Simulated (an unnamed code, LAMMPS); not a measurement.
**What do other settings change for K+ BF4- in acetonitrile and fluoroethylene carbonate at 400 K (106 atoms)?**

Density of this cell: 1.37 g/cm³. The cell holds 106 atoms: 15 F, 29 C, 21 O, 33 H, 4 N, 2 B and 2 K. Its edges and angles: a = 11.203 Å, b = 11.203 Å, c = 11.203 Å, α = 90.0°, β = 90.0°, γ = 90.0°. 4 acetonitrile, 7 fluoroethylene carbonate, 2 K+, 2 BF4- placed at random, at 1.37 g/cm³; overlaps pushed apart, then 10 ps at 550 K with stiff harmonic cages for PF6 and BF4 with UFF radii; Joung-Cheatham ions (J. Phys. Chem. B 112, 9020 (2008)); MMFF94 bonds, angles, torsions, charges and radii (Halgren, J. Comput. Chem. 17, 490 (1996)) in harmonic and 12-6 forms; charges of ions scaled by 0.8. Snapshot after 30 ps at 400 K and fixed volume.

Geometry: as in the input.

Reference run: Kohn-Sham DFT, PBE+D4, PAW (set soft_2), plane waves (unnamed code), cutoff 420 eV, Γ point, fixed occupations.

- r.m.s. force component: 1.237 eV/Å
- pressure: 2.964 GPa
- gap (highest filled to lowest empty level): 5.532 eV
- SCF cycles: 11
- time: 13 s on 4 threads of Intel Xeon Platinum 8375C at 2.90GHz (Ice Lake), shared host

Variants, in no order:
A. dispersion D3(BJ)
B. hamiltonian.xc = "r2scan"
C. cutoff 600 eV
D. charge +1 (smearing 0.025 eV, spin polarised)
E. k-mesh 2×2×2

Q: Order the variants from the smallest to the largest r.m.s. change of the forces.

E, C, A, D, B.

```csv
variant,"Δ force, r.m.s. (meV/Å)",share of r.m.s. force (%)
E. k-mesh 2×2×2,0.894,0.0723
C. cutoff 600 eV,4.81,0.389
A. dispersion D3(BJ),13.5,1.09
"D. charge +1 (smearing 0.025 eV, spin polarised)",127,10.3
B. hamiltonian.xc = "r2scan",247,20.0
```

[Logs are printed without paths, hosts, clocks, repeated set-up lines and the standing remarks that a program may print on its own settings, such as how far it seeks lower states.]

[Hosts, paths, dates, database ids (printed as entryN), source tags and the programs' standing remarks are cut or masked in the printed files.]

[The MMFF94 radii named for the starting cell were scaled by 0.96; in molecules described by MMFF94, hydrogen bound to N, O or S took a small fixed 12-6 site in their place.]
